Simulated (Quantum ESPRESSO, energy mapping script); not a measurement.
# CrB2: J from the energies of magnetic orders, part 2 of 2

Wanted: the magnetic order of CrB2, its couplings and an estimate of its ordering temperature, by PBE, QE, GBRV.

PBE; plane waves, collinear spin, no spin–orbit coupling.

So far. Step 6 (Order 5: parallel, cell C of 6 atoms): The run ends ferromagnetic. For each magnetic atom its energy differs from the parallel run of the first cell by 0.27 meV, an error that one common reference would have brought in. Step 7 (Order 6: compensated +−, cell C of 6 atoms): The run ends antiferromagnetic, 45.83 meV a magnetic atom below the parallel order of its cell (energies taken at zero occupation width, not the printed F).

### Step 8. Run 7 (parallel; cell D, 9 atoms)

Level of this step: PBE, GBRV potentials (Quantum ESPRESSO).

A new cell needs its own zero of energy.

pw.in reads:

```
&control
  calculation = 'scf'
  prefix = 'pw'
  outdir = './tmp/'
  pseudo_dir = './pseudo/'
  verbosity = 'low'
/
&system
  ibrav = 0
  nat = 9
  ntyp = 2
  ecutwfc = 45
  ecutrho = 360
  nbnd = 49
  occupations = 'smearing'
  smearing = 'fd'
  degauss = 0.00734986
  nspin = 2
  starting_magnetization(1) = 0.1786
/
&electrons
  conv_thr = 2.2e-08
  electron_maxstep = 120
  mixing_beta = 0.3
  mixing_mode = 'plain'
/
ATOMIC_SPECIES
  Cr 51.9961 Cr.upf
  B 10.8100 B.upf
CELL_PARAMETERS angstrom
  1.48500000 -2.57209545 -3.07000000
  -2.97000000 0.00000000 -3.07000000
  1.48500000 2.57209545 -3.07000000
ATOMIC_POSITIONS crystal
  Cr 0.66666667 0.66666667 0.66666667
  Cr 0.33333333 0.33333333 0.33333333
  Cr 0.00000000 0.00000000 0.00000000
  B 0.16666667 0.50000000 0.83333333
  B 0.83333333 0.16666667 0.50000000
  B 0.50000000 0.83333333 0.16666667
  B 0.50000000 0.16666667 0.83333333
  B 0.16666667 0.83333333 0.50000000
  B 0.83333333 0.50000000 0.16666667
K_POINTS automatic
  8 8 8 0 0 0
```

Run with:

```sh
> OMP_NUM_THREADS=1 mpirun -n 8 pw.x -nk 8 -in pw.in > pw.out
```

Output:

```text
[banner, memory and clock lines left out]
Program PWSCF v.7.5 starts
[...]
unit-cell volume          =     474.7880 (a.u.)^3
     number of atoms/cell      =            9
[...]
number of electrons       =        60.00
     number of Kohn-Sham states=           49
     kinetic-energy cutoff     =      45.0000  Ry
     charge density cutoff     =     360.0000  Ry
[...]
internal energy E=F+TS    =    -565.05833263 Ry
     The total energy is F=E-TS. E is the sum of the following terms:
     one-electron contribution =    -207.92535128 Ry
     hartree contribution      =     137.79305125 Ry
     xc contribution           =     -85.82808069 Ry
     ewald contribution        =    -409.09795191 Ry
     total magnetization       =     3.90 Bohr mag/cell
     absolute magnetization    =     4.20 Bohr mag/cell
     convergence has been achieved in  16 iterations
[key lines of the parts left out:]
!    total energy              =    -565.07351775 Ry
the Fermi energy is    16.4697 ev
```

Run time: 1.8 min. Hardware: 8 MPI ranks of Arm Neoverse N1, shared host; peak memory 1.1 GiB.

The run ends ferromagnetic. For each magnetic atom its energy differs from the parallel run of the first cell by -0.29 meV, an error that one common reference would have brought in.

### Step 9. Order 8: uncompensated ++−, cell D of 9 atoms

This order reverses 4 of the 6 neighbours at 2.97 Å, 1.33 of the 2 neighbours at 3.07 Å and 4 of the 12 neighbours at 4.27 Å, counted for an average magnetic atom.

pw.in: that of step 8 with these lines changed.

```diff
@@ -10,6 +10,6 @@
   nat = 9
-  ntyp = 2
+  ntyp = 3
   ecutwfc = 45
   ecutrho = 360
-  nbnd = 49
+  nbnd = 46
   occupations = 'smearing'
@@ -19,2 +19,3 @@
   starting_magnetization(1) = 0.1786
+  starting_magnetization(2) = -0.1786
 /
@@ -27,3 +28,4 @@
 ATOMIC_SPECIES
-  Cr 51.9961 Cr.upf
+  Cr1 51.9961 Cr.upf
+  Cr2 51.9961 Cr.upf
   B 10.8100 B.upf
@@ -34,5 +36,5 @@
 ATOMIC_POSITIONS crystal
-  Cr 0.66666667 0.66666667 0.66666667
-  Cr 0.33333333 0.33333333 0.33333333
-  Cr 0.00000000 0.00000000 0.00000000
+  Cr1 0.66666667 0.66666667 0.66666667
+  Cr1 0.33333333 0.33333333 0.33333333
+  Cr2 0.00000000 0.00000000 0.00000000
   B 0.16666667 0.50000000 0.83333333
```

Output:

```text
[banner, memory and clock lines left out]
Program PWSCF v.7.5 starts
[...]
unit-cell volume          =     474.7880 (a.u.)^3
     number of atoms/cell      =            9
[...]
number of electrons       =        60.00
     number of Kohn-Sham states=           46
     kinetic-energy cutoff     =      45.0000  Ry
     charge density cutoff     =     360.0000  Ry
[...]
internal energy E=F+TS    =    -565.05450538 Ry
     The total energy is F=E-TS. E is the sum of the following terms:
     one-electron contribution =    -207.85511566 Ry
     hartree contribution      =     137.67772009 Ry
     xc contribution           =     -85.77915789 Ry
     ewald contribution        =    -409.09795191 Ry
     total magnetization       =     0.93 Bohr mag/cell
     absolute magnetization    =     3.61 Bohr mag/cell
     convergence has been achieved in  20 iterations
[key lines of the parts left out:]
!    total energy              =    -565.06951287 Ry
the Fermi energy is    16.5449 ev
```

Run time: 2.1 min. Hardware: 8 MPI ranks; peak memory 1.1 GiB; 17 min of CPU time.

The run ends ferrimagnetic, 17.76 meV a magnetic atom above the parallel order of its cell (energies taken at zero occupation width, not the printed F).

### Step 10. Parallel start in cell E (9 atoms)

The parallel order again, as the reference for this cell.

This run holds the same structure in another cell (a 4.272 → 2.970 Å, b 4.272 → 2.970 Å, c 4.272 → 9.210 Å, α 74.0 → 90.0°, β 74.0 → 90.0°, γ 74.0 → 120.0°).

pw.in reads:

```
&control
  calculation = 'scf'
  prefix = 'pw'
  outdir = './tmp/'
  pseudo_dir = './pseudo/'
  verbosity = 'low'
/
&system
  ibrav = 0
  nat = 9
  ntyp = 2
  ecutwfc = 45
  ecutrho = 360
  nbnd = 49
  occupations = 'smearing'
  smearing = 'fd'
  degauss = 0.00734986
  nspin = 2
  starting_magnetization(1) = 0.1786
/
&electrons
  conv_thr = 2.2e-08
  electron_maxstep = 120
  mixing_beta = 0.3
  mixing_mode = 'plain'
/
ATOMIC_SPECIES
  Cr 51.9961 Cr.upf
  B 10.8100 B.upf
CELL_PARAMETERS angstrom
  2.97000000 0.00000000 0.00000000
  -1.48500000 2.57209545 0.00000000
  0.00000000 0.00000000 9.21000000
ATOMIC_POSITIONS crystal
  Cr 0.00000000 0.00000000 0.00000000
  Cr 0.00000000 0.00000000 0.33333333
  Cr 0.00000000 0.00000000 0.66666667
  B 0.33333333 0.66666667 0.16666667
  B 0.33333333 0.66666667 0.50000000
  B 0.33333333 0.66666667 0.83333333
  B 0.66666667 0.33333333 0.16666667
  B 0.66666667 0.33333333 0.50000000
  B 0.66666667 0.33333333 0.83333333
K_POINTS automatic
  13 13 4 0 0 0
```

Output:

```text
[banner, memory and clock lines left out]
Program PWSCF v.7.5 starts
[...]
unit-cell volume          =     474.7880 (a.u.)^3
     number of atoms/cell      =            9
[...]
number of electrons       =        60.00
     number of Kohn-Sham states=           49
     kinetic-energy cutoff     =      45.0000  Ry
     charge density cutoff     =     360.0000  Ry
[...]
internal energy E=F+TS    =    -565.05815900 Ry
     The total energy is F=E-TS. E is the sum of the following terms:
     one-electron contribution =    -207.92164051 Ry
     hartree contribution      =     137.78315279 Ry
     xc contribution           =     -85.82171937 Ry
     ewald contribution        =    -409.09795191 Ry
     total magnetization       =     3.81 Bohr mag/cell
     absolute magnetization    =     4.11 Bohr mag/cell
     convergence has been achieved in  16 iterations
[key lines of the parts left out:]
!    total energy              =    -565.07348386 Ry
the Fermi energy is    16.4705 ev
```

Elapsed: 97 s, on 8 MPI ranks; peak memory 1.1 GiB; 13 min of CPU time.

The run ends ferromagnetic. For each magnetic atom its energy differs from the parallel run of the first cell by 0.18 meV, an error that one common reference would have brought in.

### Step 11. Run 10 (uncompensated ++−; cell E, 9 atoms)

This order reverses 0 of the 6 neighbours at 2.97 Å, 1.33 of the 2 neighbours at 3.07 Å and 8 of the 12 neighbours at 4.27 Å, counted for an average magnetic atom.

pw.in: that of step 10 with these lines changed.

```diff
@@ -10,6 +10,6 @@
   nat = 9
-  ntyp = 2
+  ntyp = 3
   ecutwfc = 45
   ecutrho = 360
-  nbnd = 49
+  nbnd = 46
   occupations = 'smearing'
@@ -19,2 +19,3 @@
   starting_magnetization(1) = 0.1786
+  starting_magnetization(2) = -0.1786
 /
@@ -27,3 +28,4 @@
 ATOMIC_SPECIES
-  Cr 51.9961 Cr.upf
+  Cr1 51.9961 Cr.upf
+  Cr2 51.9961 Cr.upf
   B 10.8100 B.upf
@@ -34,5 +36,5 @@
 ATOMIC_POSITIONS crystal
-  Cr 0.00000000 0.00000000 0.00000000
-  Cr 0.00000000 0.00000000 0.33333333
-  Cr 0.00000000 0.00000000 0.66666667
+  Cr1 0.00000000 0.00000000 0.00000000
+  Cr1 0.00000000 0.00000000 0.33333333
+  Cr2 0.00000000 0.00000000 0.66666667
   B 0.33333333 0.66666667 0.16666667
```

Output:

```text
[banner, memory and clock lines left out]
Program PWSCF v.7.5 starts
[...]
unit-cell volume          =     474.7880 (a.u.)^3
     number of atoms/cell      =            9
[...]
number of electrons       =        60.00
     number of Kohn-Sham states=           46
     kinetic-energy cutoff     =      45.0000  Ry
     charge density cutoff     =     360.0000  Ry
[...]
internal energy E=F+TS    =    -565.05401556 Ry
     The total energy is F=E-TS. E is the sum of the following terms:
     one-electron contribution =    -207.90587593 Ry
     hartree contribution      =     137.78734825 Ry
     xc contribution           =     -85.83753597 Ry
     ewald contribution        =    -409.09795191 Ry
     total magnetization       =     0.89 Bohr mag/cell
     absolute magnetization    =     4.52 Bohr mag/cell
     convergence has been achieved in  22 iterations
[key lines of the parts left out:]
!    total energy              =    -565.07152261 Ry
the Fermi energy is    16.4541 ev
```

The job ended after 2 min (8 MPI ranks; peak memory 1.1 GiB; 16 min of CPU time).

The run ends ferrimagnetic, 13.84 meV a magnetic atom above the parallel order of its cell (energies taken at zero occupation width, not the printed F).

### Step 12. The fit

Each energy difference is a sum of couplings weighted by the pairs that the order reverses. A few near shells are fitted to the differences by least squares. Energies are those extrapolated to zero occupation width, not the free energies F.

Energies from the parallel order of the same cell:

```
                      order  atoms  energy (meV a magnetic atom)  moments (μB)  moments kept as typed  opposed neighbours at 2.97, 3.07, 4.27 Å
         parallel in cell A      6                          0.00          1.23                    yes                                   0, 0, 0
   compensated +− in cell A      6                          3.06          1.33                    yes                                   4, 2, 4
         parallel in cell B      6                          0.00          1.21                    yes                                   0, 0, 0
   compensated +− in cell B      6                         19.91          1.37                    yes                                  0, 2, 12
         parallel in cell C      6                          0.00          1.21                    yes                                   0, 0, 0
   compensated +− in cell C      6                        -45.83          1.28                    yes                                   4, 0, 8
         parallel in cell D      9                          0.00          1.24                    yes                                   0, 0, 0
uncompensated ++− in cell D      9                         17.76  1.00 to 1.12                    yes                                4, 1.33, 4
         parallel in cell E      9                          0.00          1.21                    yes                                   0, 0, 0
uncompensated ++− in cell E      9                         13.84  1.18 to 1.49                    yes                                0, 1.33, 8
```

Fitted to E = −Σ J e·e over ordered pairs of unit vectors (J > 0 favours parallel moments):

```csv
pair,distance (Å),neighbours,J (meV)
Cr–Cr,2.97,6,-0.358
Cr–Cr,3.07,2,10.4
Cr–Cr,4.27,12,-0.897
Cr–Cr,5.14,6,-3.58
```

Adding the shell at 6.14 Å gives -0.42, 10, -0.91, -3.5 and 0.21 meV, an exact solve that tests nothing.

Limits of this fit: moments change by up to 23 % between orders; near shells that these orders cannot separate enter the values.

### Step 13. Summary of results

- lowest order tried: compensated +− in cell C
- largest fitted value (a combination of shells), Cr–Cr at 3.07 Å: 10.4 meV

In words: Of the orders tried, CrB2 prefers the order “compensated +− in cell C” under PBE, QE, GBRV, with 4 of 6 neighbours at 2.97 Å, 0 of 2 neighbours at 3.07 Å and 8 of 12 neighbours at 4.27 Å opposed. The largest fitted coupling is the Cr–Cr pair at 3.07 Å, ferromagnetic at 10 meV. The orders also reverse pairs at 5.94 Å, which are not fitted, so the fitted values hold their part too. With 5 differences for 4 couplings the fit misses by 0.39 meV at most, a small part of the spread. In the fitted orders moments change by up to 23 % against the parallel run of the same cell, so a model of fixed spins is doubtful here. Every order is gapless on its mesh at this level. In a metal exchange reaches farther, and a short model of fixed moments is less apt. With a near shell that the orders cannot separate, no temperature is given.

[Logs and program files are shortened in this print: banners, set-up blocks, solver, clock and traceback lines can be left out without a mark of their own.]

[Logs are printed without paths, hosts, clocks, repeated set-up lines and the standing remarks that a program may print on its own settings, such as how far it seeks lower states.]

[Hosts, paths, dates, database ids (printed as entryN), source tags and the programs' standing remarks are cut or masked in the printed files.]

[Where a cell is said to come from a database of computed structures, the database is the Materials Project.]
